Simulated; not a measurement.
```xyz
18
Lattice="4.556 -6.552 0.000 4.556 6.552 0.000 0.000 0.000 4.444" Properties=species:S:1:pos:R:3 pbc="T T T" subject="The energy per atom of Li7Ge2 (Cmmm)" method="plane-wave PAW DFT, PBEsol; relaxation of a reference phase for chemical potentials; PAW set soft_1" program="unnamed code" settings="cutoff 420 eV, 5×5×9 k-mesh, smearing width 0.05 eV, PAW set soft 1" cost="1 run, 61 s in all on 4 threads of Arm Neoverse V1, shared host (the runs of this entry)" formation_energy_from_li_bcc_and_ge_diamond="-0.334 eV/atom" volume_per_atom_start_and_end="14.75 and 14.74 Å³" cell_vectors_at_the_end_lengths="7.981, 7.981, 4.444 Å"
Li    6.002    2.072    2.222
Li    3.110   -2.072    2.222
Li    6.002   -2.072    2.222
Li    3.110    2.072    2.222
Li    0.000    0.000    0.000
Li    4.556    0.000    2.222
Li    3.098    0.000    0.000
Li    6.015    0.000    0.000
Li    4.556   -4.292    2.222
Li    4.556    4.292    2.222
Li    1.660    2.111    0.000
Li    7.452   -2.111    0.000
Li    1.660   -2.111    0.000
Li    7.452    2.111    0.000
Ge    7.704    0.000    2.222
Ge    1.408    0.000    2.222
Ge    4.556    2.342    0.000
Ge    4.556   -2.342    0.000
```

[Logs are printed without paths, hosts, clocks, repeated set-up lines and the standing remarks that a program may print on its own settings, such as how far it seeks lower states.]

[Hosts, paths, dates, database ids (printed as entryN), source tags and the programs' standing remarks are cut or masked in the printed files.]
